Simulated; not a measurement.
**Mg: what the settings do to the optical spectrum**

How far do the settings move the optical read-outs of Mg?

Main program and level: unnamed code; DFT, PBE, plane-wave PAW, default files, scalar-relativistic, independent-particle optical response without local fields.

**1. Set-up**

The structure is hexagonal, space group P6_3/mmc (No. 194). The conventional cell has a = 3.209 Å, b = 3.209 Å, c = 5.210 Å, α = 90.00°, β = 90.00°, γ = 120.00°. Mg has 12 Mg at 3.20 to 3.21 Å nearest.

Coordinates:

```cif
data_structure
_symmetry_space_group_name_H-M 'P6_3/mmc'
_symmetry_Int_Tables_number 194
_cell_length_a 3.2093
_cell_length_b 3.2093
_cell_length_c 5.2103
_cell_angle_alpha 90.000
_cell_angle_beta 90.000
_cell_angle_gamma 120.000
_cell_volume 46.47
loop_
_atom_site_label
_atom_site_type_symbol
_atom_site_symmetry_multiplicity
_atom_site_Wyckoff_symbol
_atom_site_fract_x
_atom_site_fract_y
_atom_site_fract_z
_atom_site_occupancy
Mg1 Mg 2 c 0.66667 0.33333 0.75000 1
```

**2. Spectrum**

The spectrum is a sum over vertical transitions between filled and empty bands at the fixed density, so many empty bands are needed.

input.yaml reads:

```yaml
crystal:
  lattice:
    - [3.2093, 0.0, 0.0]
    - [-1.60465, 2.7793353284, 0.0]
    - [0.0, 0.0, 5.2103]
  atoms:
    - { symbol: Mg, position: [0.6666666667, 0.3333333333, 0.75] }
    - { symbol: Mg, position: [0.3333333333, 0.6666666667, 0.25] }
kpoints:
  mp_grid: { grid: [11, 11, 6] }
scf:
  occupations: { method: fermi_dirac, width: 0.05 }
hamiltonian:
  xc: pbe
  pseudopotentials: { kind: paw }
output:
  optics:
    e_range: [0, 20]
    de: 0.05
    sigma: 0.1
    drude_damping: 0.1
    nscf_kmesh: { grid: [12, 12, 7] }
    bands: { spectra_wanted_up_to: 20 }
```

On the command line:

```
dft run input.yaml --threads 4 --pin off --max-ram 8192MiB --backend cpu --events-out ev --progress --plain --runs-dir out
```

Numbers of over 12 decimals in the logs are rounded to 6 here.

The program printed:

```text
[...]
Crystal: 2 atoms, lattice volume = 46.474 Å³
Basis set: ecut = 420 eV, 941 PW (Γ)
Bands: 14, of which v1, the nominal top of the filled ones, is band 10 counted from 1 (9 counted from 0)
[...]
Space group: P63/mmc (ITA 194), of the structure as read, at distance tolerance 3.6e-5 Å
k-points: 64 of 726
[...]
preconditioner: auto → none  [insulator: Δε(μ)=0.230 eV  Ē_g=6.873 eV  σ=0.050 eV  W_gap=0.81  n_scr=8 (ndim 8)  ℏωp=10.9 eV  f_vac=0.000  D(μ)=0.21/eV (n_scr^D=0)  ε∞_Penn≈3.5]
[...]
SCF 1 converged in 8 iterations: F = -3847.624229 eV  dr2 = 3.51e-14
[...]
SCF converged after 8 iterations
Free energy (F): -3847.624229 eV
[...]
Fermi energy:    5.535213 eV
[...]
(head of the table of spectra)
# intraband_term = drude
# n_periodic_directions = 3
# eps1_interband_at_0(xx yy zz xy xz yz) = 235.639182 235.639182 81.835360 -0.000000 0.000000 0.000000
# eps1_interband_at_0_completed(xx yy zz) = 235.664123 235.664123 81.860397
# k_sum = mesh_cells
# eps2_relative_error = 0.0069
# drude_weight_relative_error = 0.0060
# eps1_interband_at_0_relative_error = 0.0051
# f_sum_interband_n_eff(xx yy zz) = 5.094221 5.094221 4.755663
# f_sum_interband_n_eff_momentum_only(xx yy zz) = 2.891189 2.891189 2.439584
# fermi_ev = 5.563217
# fermi_mp_grid = 12 12 7
# fermi_mp_shift = 0 0 0
# occupation_method = fermi_dirac
# smearing_width_ev = 5e-2
# drude_damping_ev = 1e-1
# drude_plasma_energy_squared_ev2(xx yy zz xy xz yz) = 57.371685 57.371685 66.910523 0.000000 0.000000 0.000000
# drude_plasma_energy_ev(xx yy zz) = 7.574410 7.574410 8.179885
# f_sum_intraband_n_eff(xx yy zz) = 1.933735 1.933735 2.255245
# f_sum_n_eff(xx yy zz) = 7.027956 7.027956 7.010908 of n_electrons = 20.000000
```

Run time: 39 s. Hardware: 4 threads of Intel Xeon Platinum 8488C (Sapphire Rapids), shared host; peak memory 1.1 GiB.

Read-outs, printed or worked out from the files:

* centre of weight of the strongest loss peak in the window: 10.37 eV
* Drude plasma energy, first axis: 7.574 eV
* bands summed: 36
* spectra valid up to: 29.50 eV
* program's estimate of the k-sum error in Im epsilon: 0.69 %
* electrons in the f-sum: 7.028

The Im ε has structure finer than the step of the table below, so its rows give means over 0.5 eV, whole bins alone (the curve runs from 0.3 to 20 eV). Peaks (eV: height): E ∥ x or y 0.70: 271; E ∥ z 0.70: 189.

Table of Im ε by photon energy; means over each step:

```tsv
photon energy (eV)	E ∥ x or y	E ∥ z
1.0	78.4	56.6
1.5	14.4	11.2
2.0	5.26	4.28
2.5	2.54	2.19
3.0	1.34	1.20
3.5	0.821	0.737
4.0	0.530	0.489
4.5	0.352	0.330
5.0	0.257	0.238
5.5	0.191	0.176
6.0	0.156	0.138
6.5	0.131	0.109
7.0	0.108	0.0883
7.5	0.0919	0.0734
8.0	0.0775	0.0609
8.5	0.0656	0.0513
9.0	0.0570	0.0462
9.5	0.0506	0.0448
10.0	0.0454	0.0427
10.5	0.0397	0.0363
11.0	0.0345	0.0330
11.5	0.0304	0.0307
12.0	0.0271	0.0280
12.5	0.0253	0.0256
13.0	0.0234	0.0237
13.5	0.0215	0.0208
```

**3. Functional LDA**

Another local or semilocal functional on the same cell shows how much of the result is the choice of functional.

This step: DFT, LDA, plane-wave PAW, default files, scalar-relativistic, independent-particle optical response without local fields.

Changes to input.yaml since step 2:

```diff
@@ -13,3 +13,3 @@
 hamiltonian:
-  xc: pbe
+  xc: lda
   pseudopotentials: { kind: paw }
```

The program printed:

```text
[...]
Crystal: 2 atoms, lattice volume = 46.474 Å³
Basis set: ecut = 420 eV, 941 PW (Γ)
Bands: 14, of which v1, the nominal top of the filled ones, is band 10 counted from 1 (9 counted from 0)
[...]
k-points: 64 of 726
[...]
SCF 1 converged in 6 iterations: F = -3803.198641 eV  dr2 = 2.75e-12
[...]
SCF converged after 6 iterations
Free energy (F): -3803.198641 eV
[...]
Fermi energy:    5.344734 eV
[...]
(head of the table of spectra)
# intraband_term = drude
# n_periodic_directions = 3
[...]
# eps1_interband_at_0_completed(xx yy zz) = 229.597741 229.597741 90.697824
# k_sum = mesh_cells
# eps2_relative_error = 0.0074
# drude_weight_relative_error = 0.0066
# eps1_interband_at_0_relative_error = 0.0058
# f_sum_interband_n_eff(xx yy zz) = 5.103898 5.103898 4.732437
# f_sum_interband_n_eff_momentum_only(xx yy zz) = 2.819743 2.819743 2.364579
# fermi_ev = 5.371053
# fermi_mp_grid = 12 12 7
# fermi_mp_shift = 0 0 0
# occupation_method = fermi_dirac
# smearing_width_ev = 5e-2
# drude_damping_ev = 1e-1
[...]
# drude_plasma_energy_ev(xx yy zz) = 7.743355 7.743355 8.385923
# f_sum_intraband_n_eff(xx yy zz) = 2.020960 2.020960 2.370288
# f_sum_n_eff(xx yy zz) = 7.124858 7.124858 7.102725 of n_electrons = 20.000000
```

Elapsed: 38 s, on 4 threads; peak memory 1.2 GiB.

Numbers from this step:

| Property | Result |
| --- | --- |
| centre of weight of the strongest loss peak in the window | 10.34 eV |
| Drude plasma energy, first axis | 7.743 eV |
| spectra valid up to | 29.38 eV |
| program's estimate of the k-sum error in Im epsilon | 0.74 % |
| electrons in the f-sum | 7.125 |

The Im ε, E ∥ x or y has structure finer than the step of the table below, so its rows give means over 0.5 eV, whole bins alone (the curve runs from 0.3 to 20 eV). Peaks (eV: height): base run 0.70: 271; functional LDA 0.65: 283.

The runs together, line E ∥ x or y. Im ε, E ∥ x or y against photon energy; means over each step:

```tsv
photon energy (eV)	base run	functional LDA
1.0	78.4	64.3
1.5	14.4	12.8
2.0	5.26	4.74
2.5	2.54	2.27
3.0	1.34	1.21
3.5	0.821	0.745
4.0	0.530	0.478
4.5	0.352	0.320
5.0	0.257	0.232
5.5	0.191	0.174
6.0	0.156	0.143
6.5	0.131	0.118
7.0	0.108	0.0981
7.5	0.0919	0.0832
8.0	0.0775	0.0699
8.5	0.0656	0.0595
9.0	0.0570	0.0518
9.5	0.0506	0.0461
10.0	0.0454	0.0410
10.5	0.0397	0.0360
11.0	0.0345	0.0311
11.5	0.0304	0.0277
12.0	0.0271	0.0248
12.5	0.0253	0.0233
```

The Drude plasma energy along the first axis goes from 7.57 to 7.74 eV and the centre of weight of the strongest loss peak goes from 10.4 to 10.3 eV, at about the same cost.

**4. Functional r2SCAN**

The geometry of step 2 again, with the functional and the cutoff changed.

One rung up from the GGA: a meta-GGA.

This step: DFT, r2SCAN, plane-wave PAW, default files, scalar-relativistic, independent-particle optical response without local fields.

Changes to input.yaml since step 3:

```diff
@@ -13,3 +13,3 @@
 hamiltonian:
-  xc: lda
+  xc: r2scan
   pseudopotentials: { kind: paw }
```

Total energies of two functionals don't compare. The cutoff isn't typed and follows the default for these files.

The program printed:

```text
[...]
Crystal: 2 atoms, lattice volume = 46.474 Å³
Basis set: ecut = 500 eV, 1165 PW (Γ), exchange–correlation on 96×96×160 points (64 copies of the dense FFT grid, shifted against one another)
Bands: 14, of which v1, the nominal top of the filled ones, is band 10 counted from 1 (9 counted from 0)
[...]
k-points: 64 of 726
[...]
SCF 1 converged in 7 iterations: F = -3852.828900 eV  dr2 = 3.29e-12
[...]
SCF converged after 7 iterations
Free energy (F): -3852.828900 eV
[...]
Fermi energy:    5.554172 eV
[...]
(head of the table of spectra)
# intraband_term = drude
# n_periodic_directions = 3
[...]
# eps1_interband_at_0_completed(xx yy zz) = 237.329960 237.329960 62.848562
# k_sum = mesh_cells
# eps2_relative_error = 0.0083
# drude_weight_relative_error = 0.0051
# eps1_interband_at_0_relative_error = 0.0043
# f_sum_interband_n_eff(xx yy zz) = 5.665801 5.665801 5.335727
# f_sum_interband_n_eff_momentum_only(xx yy zz) = 2.969444 2.969444 2.570748
# fermi_ev = 5.582222
# fermi_mp_grid = 12 12 7
# fermi_mp_shift = 0 0 0
# occupation_method = fermi_dirac
# smearing_width_ev = 5e-2
# drude_damping_ev = 1e-1
[...]
# drude_plasma_energy_ev(xx yy zz) = 7.202929 7.202929 7.817001
# f_sum_intraband_n_eff(xx yy zz) = 1.748709 1.748709 2.059585
# f_sum_n_eff(xx yy zz) = 7.414511 7.414511 7.395312 of n_electrons = 20.000000
```

Elapsed: 38 s, on 4 threads; peak memory 1.2 GiB.

Numbers from this step:

- centre of weight of the strongest loss peak in the window: 10.74 eV
- Drude plasma energy, first axis: 7.203 eV
- spectra valid up to: 31.63 eV
- program's estimate of the k-sum error in Im epsilon: 0.83 %
- electrons in the f-sum: 7.415

The Im ε, E ∥ x or y has structure finer than the step of the table below, so its rows give means over 0.5 eV, whole bins alone (the curve runs from 0.3 to 20 eV). Peaks (eV: height): base run 0.70: 271; functional r2SCAN 0.85: 230.

The runs together, line E ∥ x or y. Im ε, E ∥ x or y against photon energy; means over each step:

```tsv
photon energy (eV)	base run	functional r2SCAN
1.0	78.4	126
1.5	14.4	22.8
2.0	5.26	7.76
2.5	2.54	3.81
3.0	1.34	2.06
3.5	0.821	1.19
4.0	0.530	0.790
4.5	0.352	0.520
5.0	0.257	0.362
5.5	0.191	0.274
6.0	0.156	0.210
6.5	0.131	0.170
7.0	0.108	0.155
7.5	0.0919	0.129
8.0	0.0775	0.110
8.5	0.0656	0.0939
9.0	0.0570	0.0798
9.5	0.0506	0.0690
10.0	0.0454	0.0605
10.5	0.0397	0.0562
11.0	0.0345	0.0497
11.5	0.0304	0.0443
12.0	0.0271	0.0386
12.5	0.0253	0.0342
13.0	0.0234	0.0309
13.5	0.0215	0.0283
14.0	0.0192	0.0264
14.5	0.0182	0.0245
15.0	0.0180	0.0223
```

The Drude plasma energy along the first axis goes from 7.57 to 7.20 eV and the centre of weight of the strongest loss peak goes from 10.4 to 10.7 eV, at about the same cost.

**5. Runs side by side**

Times are for 4 threads of Intel Xeon Platinum 8488C (Sapphire Rapids), shared host. Results by setting:

```tsv
no.	run	Drude plasma energy, first axis (eV)	centre of weight of the strongest loss peak in the window (eV)	time	memory (GiB)
1	spectrum	7.574	10.37	39 s	1.1
2	functional LDA	7.743	10.34	38 s	1.2
3	functional r2SCAN	7.203	10.74	38 s	1.2
```

**6. Results**

- Drude plasma energy, first axis: 7.57 eV
- centre of weight of the strongest loss peak in the window, first axis: 10.4 eV

The Drude plasma energy along the first axis moves most in “functional r2SCAN” (-5 %) and “functional LDA” (+2 %). Along x the bare Drude plasma energy is 7.6 eV; Re ε first rises through zero at 0.55 eV, far lower, because interband transitions screen the carriers. Im ε is 94 there, so the loss peak at that energy is weak. Across the runs of step 5 the Drude plasma energy, first axis runs from 7.20 eV (functional r2SCAN) to 7.74 eV (functional LDA). In the base run ε includes the program's bounded estimate of what the bands above those summed add. The carriers' damping of 0.1 eV is typed, not computed; at 0.8 eV the carriers give 7 % of Im ε along the first axis; the rest comes from the sum over bands, which at low energy also holds close bands and the noise of the mesh. The Fermi-Dirac width of 0.05 eV acts as an electron temperature of 580 K in the carriers' term.

[Logs are printed without paths, hosts, clocks, repeated set-up lines and the standing remarks that a program may print on its own settings, such as how far it seeks lower states.]

[Hosts, paths, dates, database ids (printed as entryN), source tags and the programs' standing remarks are cut or masked in the printed files.]
